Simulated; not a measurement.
**Nb (Im-3m) as a conductor: channels at the Fermi level**

Is Nb (Im-3m) a good ballistic conductor?

Program: an electronic-structure code. Level of theory: plane-wave DFT, r2SCAN, PAW files; ballistic transport by layer matching (Landauer), zero bias. Results are calculated unless marked as measured.

## Step 1: Starting point

The structure is cubic, space group Im-3m (No. 229). Conventional cell: a = 3.328 Å, b = 3.328 Å, c = 3.328 Å, α = 90.00°, β = 90.00°, γ = 90.00°. Nb has 8 Nb at 2.88 Å nearest.

## Step 2: Ground state

A single point of the primitive cell comes first: the pressure and the density of states show where the cell and the Fermi level stand, and the states by energy give velocity sums over the whole Fermi surface.

Contents of input.yaml:

```yaml
crystal:
  lattice:
    - [-1.66395, 1.66395, 1.66395]
    - [1.66395, -1.66395, 1.66395]
    - [1.66395, 1.66395, -1.66395]
  atoms:
    - { symbol: Nb, position: [0.0, 0.0, 0.0] }
hamiltonian:
  xc: r2scan
scf:
  occupations: { method: fermi_dirac, width: 0.1 }
kpoints:
  mp_grid: { grid: [17, 17, 17] }
output:
  states_by_energy: { minimum_broadening: 0.025 }
  dos: { projected: false, e_range: [-8, 6], de: 0.05 }
  forces: true
  stress: true
  write_potential: true
  write_density: true
  volumetric_format: npy
  elf: true
```

Run with:

```console
> dft run input.yaml --threads 2 --pin off --max-ram 4096MiB --backend cpu --events-out ev --progress --plain --runs-dir out
```

Numbers of over 12 decimals in the logs are rounded to 6 here.

Log:

```text
Engine: dft, x86_64-unknown-linux-gnu
Pseudopotentials: kind: paw
Pseudopotential: Nb, paw, valence charge 13, recommended cutoff 500 eV (meta_gga), Nb.paw
Functional definition: r2SCAN
  parameter k0 = 0.174
  parameter k1 = 0.065
  parameter a1 = 4.9479
  exchange = r2scan_x(k0 = k0, k1 = k1, a1 = a1)
  correlation = r2scan_c
Crystal: 1 atoms, lattice volume = 18.428 Å³
Basis set: ecut = 500 eV, 459 PW (Γ), exchange–correlation on 96×96×96 points (64 copies of the dense FFT grid, shifted against one another)
Bands: 11, of which v1, the nominal top of the filled ones, is band 7 counted from 1 (6 counted from 0)
Symmetry: 48 space group operations
Space group: Im-3m (ITA 229), of the structure as read, at distance tolerance 2.6e-5 Å
k-points: 165 of 4913
Non-local potential: Nb, projectors of the file, l = 0: 3, l = 1: 2, l = 2: 2, l = 3: 1
PAW form: soft (Blöchl's): semilocal exchange-correlation on the pseudo side does not see the compensation charge
PAW frozen core: Nb, regenerated for the run's functional (the file was generated under x = pbe(κ = 0.804, μ = 0.219515), c = pbe(β = 0.066725))
PAW one-centre angular grid: Nb, 590 points (default); XC on 160 Gauss nodes
Initial density: superposition of atomic densities (neutral atoms: chi_scale 0, normalization atom), corrected by the library's trained network
Initial wavefunctions: pseudopotential atomic-orbital guess
Functional: x = r2scan, c = r2scan; τ floored in thin density (d = 2e-4 eV/Å³)
SCF iter   1: F=—  HF=-4563.651134 eV  |F-HF|=—  |Δ(HF+E_count)|=         —  Δρ=1.01e-2  dr2=1.55e-2  dr2_τ=9.58e-3  ethr=1.77e-3  ⟨swp⟩=5.1  Hψ=11100  notcnv=0
preconditioner: auto → none  [metal: Δε(μ)=0.011 eV  Ē_g=7.891 eV  σ=0.100 eV  W_gap=0.03  n_scr=0 (ndim 8)  ℏωp=19.3 eV  f_vac=0.000  D(μ)=1.48/eV (n_scr^D=18)]
SCF iter   2: F=—  HF=-4563.647897 eV  |F-HF|=—  |Δ(HF+E_count)|=   3.24e-3  Δρ=3.32e-3  dr2=5.85e-4  dr2_τ=6.13e-4  ethr=1.19e-4  ⟨swp⟩=2.9  Hψ=4428  notcnv=0
SCF iter   3: F=—  HF=-4563.648207 eV  |F-HF|=—  |Δ(HF+E_count)|=   3.11e-4  Δρ=1.35e-3  dr2=8.90e-5  dr2_τ=1.95e-5  ethr=4.50e-6  ⟨swp⟩=1.8  Hψ=2362  notcnv=0
SCF iter   4: F=—  HF=-4563.648291 eV  |F-HF|=—  |Δ(HF+E_count)|=   8.32e-5  Δρ=7.39e-5  dr2=5.13e-7  dr2_τ=4.84e-8  ethr=6.85e-7  ⟨swp⟩=2.8  Hψ=2712  notcnv=0
iter 5 did not close the SCF: its close was put off for the readings that it lacked (scf_convergence_deferred on its scf_iter line)
SCF iter   5: F=-4563.648291 eV  HF=-4563.648291 eV  |F-HF|=7.04e-9  |Δ(HF+E_count)|=   2.74e-7  Δρ=2.38e-5  dr2=5.34e-8  dr2_τ=3.16e-8  ethr=3.94e-9  ⟨swp⟩=2.0  Hψ=2882  notcnv=0
SCF iter   6: F=-4563.648291 eV  HF=-4563.648291 eV  |F-HF|=8.60e-10  |Δ(HF+E_count)|=   3.93e-9  Δρ=5.47e-6  dr2=2.84e-9  dr2_τ=2.87e-10  ethr=4.11e-10  ⟨swp⟩=5.2  Hψ=9584  notcnv=0
SCF 1 converged in 6 iterations: F = -4563.648291 eV  dr2 = 2.84e-9
  greatest PAW one-centre occupation: 1.000 electrons in one spin orbital (limit 2), on the Nb atom at site 0 (counted from 0), in its partial waves of l = 0
NSCF: frozen V_eff on 8 k-points
SCF converged after 6 iterations
Free energy (F): -4563.648291 eV
Harris-Foulkes:  -4563.648291 eV  (|F-HF|=8.60e-10)
Internal energy: -4563.599701 eV  (E = F + TS)
E sigma→0 (E₀):  -4563.623996 eV
Entropy (-TS):   -0.048590 eV (-48.590 meV/atom)
Fermi energy:    17.278889 eV
--- Per-component energies (eV) ---
  E_band       = -84.525762
  E_kinetic    = 393.305146
  E_local      = -704.251552  (includes V_loc(G=0)·N_el)
  E_nonlocal   = 119.384406
  E_hartree    = 218.339995
  E_xc         = -169.411239
  E_vxc        = -236.390695  (∫ρ·V_xc dr)
  E_paw        = -3090.172076  (= ΣΔE_a)
  E_vpaw       = -108.155776  (= ΣTr[D̂ρ^β])
  E_aug_tail   = 0.000004  (compensation charges beyond the density's cutoff)
  E_vtau       = 14.901657  (kinetic-family band-sum trace: ∫τ·v_τ [+ j·A + Jᵃ·Aᵃ] dr)
  E_ewald      = -1330.601953
  E_core_change = -0.192431  (= ΣΔE_core)
  E_smearing   = -0.048590  (= −TS)
  E_closure    = 0.000000  (closes the sum)
  Σ components = -4563.648291   (vs F -4563.648291, Δ=0.00e0)
--- Forces (eV/Å), atoms counted from 1 ---
  atom   1  Nb    -0.00000000     0.00000000    -0.00000000
  max |Σ_I F_I| component: 1.64e-32 eV/Å
--- Stress (GPa, compression-positive) ---
       -3.571689       0.000000      -0.000000
       -0.000000      -3.571689      -0.000000
        0.000000      -0.000000      -3.571689
  P = ⅓ Tr σ = -3.5717 GPa (-35.717 kbar)
--- Band table (eV; the first three rows and the last of 165) ---
  k-point 0: bands = [... 3 lower, -13.4972, 11.0391, 17.7162, 17.7162, 17.7162, 20.7633, 20.7633, 31.9591]
  k-point 1: bands = [... 3 lower, -13.4975, 11.1855, 17.6247, 17.6931, 17.8544, 20.6212, 20.7626, 32.0777]
  k-point 2: bands = [... 3 lower, -13.4987, 11.6038, 17.3744, 17.5955, 18.2632, 20.3281, 20.7687, 32.3578]
  k-point 164: bands = [... 3 lower, -14.4073, 13.5566, 13.5783, 22.6859, 22.6859, 22.9048, 26.3824, 26.9428]
```

Run time: 52 s. Hardware: 2 threads of AMD EPYC 9R45, shared host; peak memory 0.94 GiB; 100 s of CPU time.

Reading the cycles: dr2 is the Hartree energy of the density residual (eV), the measure of convergence; HF is the Harris–Foulkes estimate of the energy, which meets the free energy F at convergence.

This step gave:

| Item | Value |
| --- | --- |
| free energy | -4563.6483 eV |
| energy at zero smearing | -4563.6240 eV |
| Fermi energy | 17.28 eV |
| pressure | -3.572 GPa |

The density of states has structure finer than the step of the table below, so its rows give means over 0.25 eV, whole bins alone (the curve runs from -8 to 4 eV). Peaks (eV: height): -2.750: 1.48, -1.400: 2.74, -0.250: 2.47, 3.500: 1.54.

Cut short of the highest computed levels, where the bands run out. Density of states against energy, zero at the Fermi level; means over each step:

```tsv
energy (eV)	density of states (states/eV a cell)
-6.50	0
-6.25	0.00321
-6.00	0.0285
-5.75	0.0471
-5.50	0.0620
-5.25	0.0774
-5.00	0.0933
-4.75	0.112
-4.50	0.134
-4.25	0.163
-4.00	0.207
-3.75	0.495
-3.50	0.921
-3.25	1.01
-3.00	1.15
-2.75	1.40
-2.50	1.41
-2.25	0.973
-2.00	0.486
-1.75	0.672
-1.50	2.12
-1.25	1.86
-1.00	1.26
-0.75	1.12
-0.50	1.33
-0.25	2.13
0.00	1.54
0.25	1.07
0.50	0.566
0.75	0.450
1.00	0.413
1.25	0.417
1.50	0.464
1.75	0.581
2.00	0.806
2.25	0.909
2.50	0.969
2.75	1.14
3.00	1.29
3.25	1.29
3.50	1.43
3.75	1.24
```

Valence density in the ac plane of the conventional cell at fractional y = 0.000, with atoms of Nb within 0.2 Å of it. It is the smooth field of the valence electrons, not physical close to the nuclei.

Ten even steps from '0' (0.2 e/Å³) to '9' (5.0 e/Å³), each cell a mean:
```
99730000001489
98520000000268
44200000000124
11000000000001
00000000000000
00000000000000
00000000000000
00000000000000
00000000000000
00000000000000
32100000000023
76410000000257
99620000001489
89730000001499
```
Columns run along a (3.3 Å), rows up along c (3.3 Å), edges of the conventional cell, whose origin can differ from the input's. Atoms in or near the plane, at fractional coordinates: Nb at (0.00, 0.00).

Electrostatic potential energy in the ac plane of the conventional cell at fractional y = 0.000, with atoms of Nb within 0.2 Å of it. With pseudopotentials it is smooth inside the atoms' cores, unlike the true potential.

Values in eV, 14 rows by 14 columns, each cell a mean:
```
-67 -63 -44 -18   3  14  18  19  17  11  -2 -26 -52 -64
-57 -49 -30  -9   7  15  18  19  18  13   4 -15 -37 -52
-29 -24 -10   4  12  17  19  19  19  16  11   0 -15 -26
 -4  -1   6  12  16  18  19  19  19  18  15  11   4  -2
 11  12  14  16  18  19  19  19  19  19  18  16  13  11
 17  17  18  19  19  19  19  19  19  19  19  19  18  17
 19  19  19  19  19  19  19  19  19  19  19  19  19  19
 18  18  18  19  19  19  19  19  19  19  19  19  18  18
 14  14  16  17  18  19  19  19  19  19  18  17  15  14
  1   4   9  14  17  18  19  19  19  18  16  12   7   3
-22 -16  -5   7  14  17  19  19  19  16  12   4  -9 -18
-48 -41 -24  -5   9  16  18  19  18  14   6 -10 -30 -44
-66 -61 -41 -16   4  14  18  19  17  12  -1 -24 -49 -63
-67 -66 -48 -22   1  14  18  19  17  11  -4 -29 -57 -67
```
Columns run along a (3.3 Å; values clipped at the 3rd and 97th percentile), rows up along c (3.3 Å), edges of the conventional cell, whose origin can differ from the input's. Atoms in or near the plane, at fractional coordinates: Nb at (0.00, 0.00).

ELF in the ac plane of the conventional cell at fractional y = 0.000, with atoms of Nb within 0.2 Å of it. It is the smooth field of the valence electrons, not physical close to the nuclei.

Values, 14 rows by 14 columns, each cell a mean:
```
0.40 0.58 0.72 0.57 0.27 0.18 0.30 0.38 0.27 0.17 0.34 0.64 0.72 0.55
0.67 0.71 0.69 0.48 0.25 0.23 0.36 0.43 0.33 0.20 0.28 0.56 0.73 0.72
0.67 0.63 0.51 0.32 0.23 0.31 0.45 0.50 0.42 0.27 0.23 0.37 0.56 0.64
0.36 0.34 0.27 0.24 0.29 0.40 0.48 0.51 0.47 0.37 0.26 0.23 0.28 0.34
0.17 0.19 0.22 0.30 0.38 0.45 0.47 0.47 0.47 0.44 0.37 0.27 0.20 0.17
0.24 0.28 0.36 0.44 0.47 0.46 0.43 0.41 0.44 0.47 0.47 0.42 0.33 0.27
0.36 0.39 0.46 0.50 0.50 0.45 0.40 0.38 0.41 0.47 0.51 0.50 0.43 0.38
0.28 0.31 0.39 0.46 0.48 0.46 0.42 0.40 0.43 0.47 0.48 0.45 0.36 0.30
0.16 0.19 0.25 0.34 0.42 0.46 0.46 0.45 0.46 0.45 0.40 0.31 0.23 0.18
0.28 0.26 0.22 0.24 0.31 0.42 0.48 0.50 0.47 0.38 0.29 0.23 0.25 0.27
0.60 0.55 0.42 0.28 0.24 0.34 0.46 0.50 0.44 0.30 0.24 0.32 0.48 0.57
0.72 0.73 0.65 0.42 0.22 0.25 0.39 0.46 0.36 0.22 0.27 0.51 0.69 0.72
0.49 0.65 0.73 0.55 0.26 0.19 0.31 0.39 0.28 0.19 0.34 0.63 0.71 0.58
0.19 0.49 0.72 0.60 0.28 0.16 0.28 0.36 0.24 0.17 0.36 0.67 0.67 0.40
```
Columns run along a (3.3 Å), rows up along c (3.3 Å), edges of the conventional cell, whose origin can differ from the input's. Atoms in or near the plane, at fractional coordinates: Nb at (0.00, 0.00).

The pressure of -3.6 GPa shows that this functional would shrink the cell, by an amount that the stiffness sets; the lattice is kept as given.

## Step 3: Current along the normal of (100)

The cell is set up so that its first two vectors span the (100) plane. A perfect crystal passes every channel, so the count of right-moving states at the Fermi level is the result. The mesh across the current, 26×26, is finer than the density's, because channels open and close sharply across the zone. Energies from -0.27 to 0.27 eV in steps of 0.036 eV cover the slope of the Fermi function at 300 K, so the program can form a conductance.

System of this step: Nb. The structure is cubic, space group Im-3m (No. 229). Conventional cell: a = 3.328 Å, b = 3.328 Å, c = 3.328 Å, α = 90.00°, β = 90.00°, γ = 90.00°. Nb has 8 Nb at 2.88 Å nearest. built on the (1 0 0) plane.

Contents of input.yaml:

```yaml
crystal:
  lattice:
    - [3.3279, 0.0, 0.0]
    - [0.0, 3.3279, 0.0]
    - [0.0, 0.0, 3.3279]
  atoms:
    - { symbol: Nb, position: [0.0, 0.0, 0.0] }
    - { symbol: Nb, position: [0.5, 0.5, 0.5] }
hamiltonian:
  xc: r2scan
scf:
  occupations: { method: fermi_dirac, width: 0.1 }
kpoints:
  mp_grid: { grid: [12, 12, 12] }
output:
  transmission:
    leads: [[0, 0]]
    kmesh: [26, 26]
    e_range: [-0.27, 0.27]
    de: 0.036
```

Log:

```text
[...]
Crystal: 2 atoms, lattice volume = 36.856 Å³
Basis set: ecut = 500 eV, 925 PW (Γ), exchange–correlation on 100×100×100 points (64 copies of the dense FFT grid, shifted against one another)
Bands: 17, of which v1, the nominal top of the filled ones, is band 13 counted from 1 (12 counted from 0)
Symmetry: 96 space group operations
[...]
k-points: 84 of 1728
[...]
SCF iter   1: F=—  HF=-9127.303569 eV  |F-HF|=—  |Δ(HF+E_count)|=         —  Δρ=1.01e-2  dr2=3.14e-2  dr2_τ=1.93e-2  ethr=1.77e-3  ⟨swp⟩=5.1  Hψ=6534  notcnv=0
[...]
SCF iter   6: F=-9127.297913 eV  HF=-9127.297913 eV  |F-HF|=1.11e-10  |Δ(HF+E_count)|=   7.39e-9  Δρ=1.61e-6  dr2=7.26e-10  dr2_τ=1.11e-11  ethr=2.22e-10  ⟨swp⟩=1.0  Hψ=4127  notcnv=0
SCF 1 converged in 6 iterations: F = -9127.297913 eV  dr2 = 7.26e-10
[...]
transmission: 55 of 525 steps passed
transmission: 105 of 525 steps passed
[...]
transmission: 525 of 525 steps passed
SCF converged after 6 iterations
Free energy (F): -9127.297913 eV
[...]
Internal energy: -9127.204212 eV  (E = F + TS)
E sigma→0 (E₀):  -9127.251062 eV
Entropy (-TS):   -0.093701 eV (-46.850 meV/atom)
Fermi energy:    17.287412 eV
[...]
--- Band table (eV; the first three rows and the last of 84) ---
  k-point 0: bands = [... 9 lower, 13.5163, 13.5163, 17.7159, 17.7159, 17.7159, 20.7626, 20.7626, 22.9712]
  k-point 1: bands = [... 9 lower, 13.5964, 13.6388, 17.6973, 17.6973, 17.7813, 20.5363, 20.8374, 22.4429]
  k-point 2: bands = [... 9 lower, 13.8357, 13.9762, 17.6601, 17.6601, 17.9761, 19.9251, 21.0502, 21.4328]
  k-point 83: bands = [... 9 lower, 16.0958, 16.0958, 16.0958, 16.0958, 16.0958, 21.6106, 21.6106, 21.6106]
--- Transmission ---
  basis      : 113 plane waves across, 5 finite elements along
  points     : 105, standing for a mesh of 26 x 26
  filling    : by the input's occupations and mesh, since the crystals that have channels conduct as metals do. If one of these is a semiconductor, that mesh has misplaced its level
  energies   : 16 from -0.270000 to 0.270000 eV about the Fermi level, 0.036000 eV apart; the leads are filled to 0.000000 eV, and channels, transmission and decay are at 0.018000 eV
  crystal 0  : Nb2, at the sites [0, 0], period 3.3279 Å: whole cells are its period
    offset         : up to 0.0000 Å between an atom of the period and one for which it stands
    filled         : 24.0 meV over the level at which it is neutral
    channels       : 2.625740e0 a spin
    conductance    : 1.8575e15 S/m² at 300 K; may be off by some 0.0 % by where its bands' edges are placed, 2.8 % from the k-mesh, 2.3 % from the distance to neutral
```

The job ended after 82 s (2 threads; peak memory 0.45 GiB; 2.5 min of CPU time).

Numbers from this step:

```yaml
free_energy: -9127.2979 eV
energy_at_zero_smearing: -9127.2511 eV
fermi_energy: 17.29 eV
cell_area: 11.07 Å²
ballistic_conductance_of_the_lead: 1.86e15 S/m²
estimated_errors_of_the_lead_s_conductance: 0, 2.8, 2.3 % (band edges, k-mesh, distance from neutral)
lead_conductance_per_cell: 2.655 G₀
```

Per spin. Table of open channels, zone mean, lead by energy, zero at the Fermi level:

```tsv
energy (eV)	open channels, zone mean, lead
-0.270	3.34
-0.234	3.16
-0.198	3.09
-0.162	3.08
-0.126	2.96
-0.090	2.84
-0.054	2.78
-0.018	2.68
0.018	2.63
0.054	2.54
0.090	2.40
0.126	2.38
0.162	2.28
0.198	2.21
0.234	2.13
0.270	2.09
```

Open channels over k1 and k2. At -0.0180 eV from the Fermi level (the log's summary may quote the solved energy on the other side of it).

Ten even steps from '_' (1.00) to '@' (6.00):
```
::::::::::::==::::==**************==::::==::::::::::
::::::::::__==::====**************====::==__::::::::
::::::::::____::======**%%%%%%**======::____::::::::
::::::::________======%%%%%%%%%%======________::::::
**::______________==**%%%%%%%%%%**==______________::
::====______________::%%%%%%%%%%::______________====
::::::::__________::::==========::::__________::::::
::::======______::::::==========::::::______======::
@@==========__::::::==============::::::__==========
******====**::::::==================::::::**====****
********%%%%%%==========______==========%%%%%%******
******%%%%%%%%========__________========%%%%%%%%****
******%%%%%%%%========__________========%%%%%%%%****
******%%%%%%%%========__________========%%%%%%%%****
********%%%%%%==========______==========%%%%%%******
******====**::::::==================::::::**====****
@@==========__::::::==============::::::__==========
::::======______::::::==========::::::______======::
::::::::__________::::==========::::__________::::::
::====______________::%%%%%%%%%%::______________====
**::______________==**%%%%%%%%%%**==______________::
::::::::________======%%%%%%%%%%======________::::::
::::::::::____::======**%%%%%%**======::____::::::::
::::::::::__==::====**************====::==__::::::::
::::::::::::==::::==**************==::::==::::::::::
::::::::::**::::::@@**************@@::::::**::::::::
```
Columns: k1 (b1) from -0.5 to 0.462; rows upwards: k2 (b2) from -0.5 to 0.462.

K parallel (0, 0); listed up to 1.5 Å⁻¹. Table of Im kz of the slowest decaying states by energy, zero at the Fermi level:

```tsv
energy (eV)	decay 1 (Å⁻¹)	decay 2 (Å⁻¹)	decay 3 (Å⁻¹)	decay 4 (Å⁻¹)
-0.270	0.379	0.509	0.511	0.982
-0.234	0.381	0.496	0.500	0.978
-0.198	0.382	0.482	0.488	0.973
-0.162	0.384	0.468	0.476	0.969
-0.126	0.386	0.454	0.463	0.965
-0.090	0.387	0.439	0.45	0.960
-0.054	0.389	0.424	0.436	0.956
-0.018	0.390	0.408	0.421	0.951
0.018	0.391	0.392	0.405	0.947
0.054	0.374	0.388	0.393	0.942
0.090	0.356	0.370	0.395	0.938
0.126	0.336	0.349	0.396	0.933
0.162	0.316	0.327	0.397	0.929
0.198	0.294	0.302	0.398	0.924
0.234	0.270	0.272	0.400	0.920
0.270	0.236	0.244	0.401	0.915
```

The program's largest error estimate for it is 2.8 %, from the k-mesh.

By hand: G/A = G0 N/A = 7.748×10⁻⁵ S × 2.655 / 11.07×10⁻²⁰ m² = 1.86×10¹⁵ S/m², with N the thermal mean of the channels per spin.

(Part 1 of 3 ends here.)

[Logs are printed without paths, hosts, clocks, repeated set-up lines and the standing remarks that a program may print on its own settings, such as how far it seeks lower states.]

[Hosts, paths, dates, database ids (printed as entryN), source tags and the programs' standing remarks are cut or masked in the printed files.]
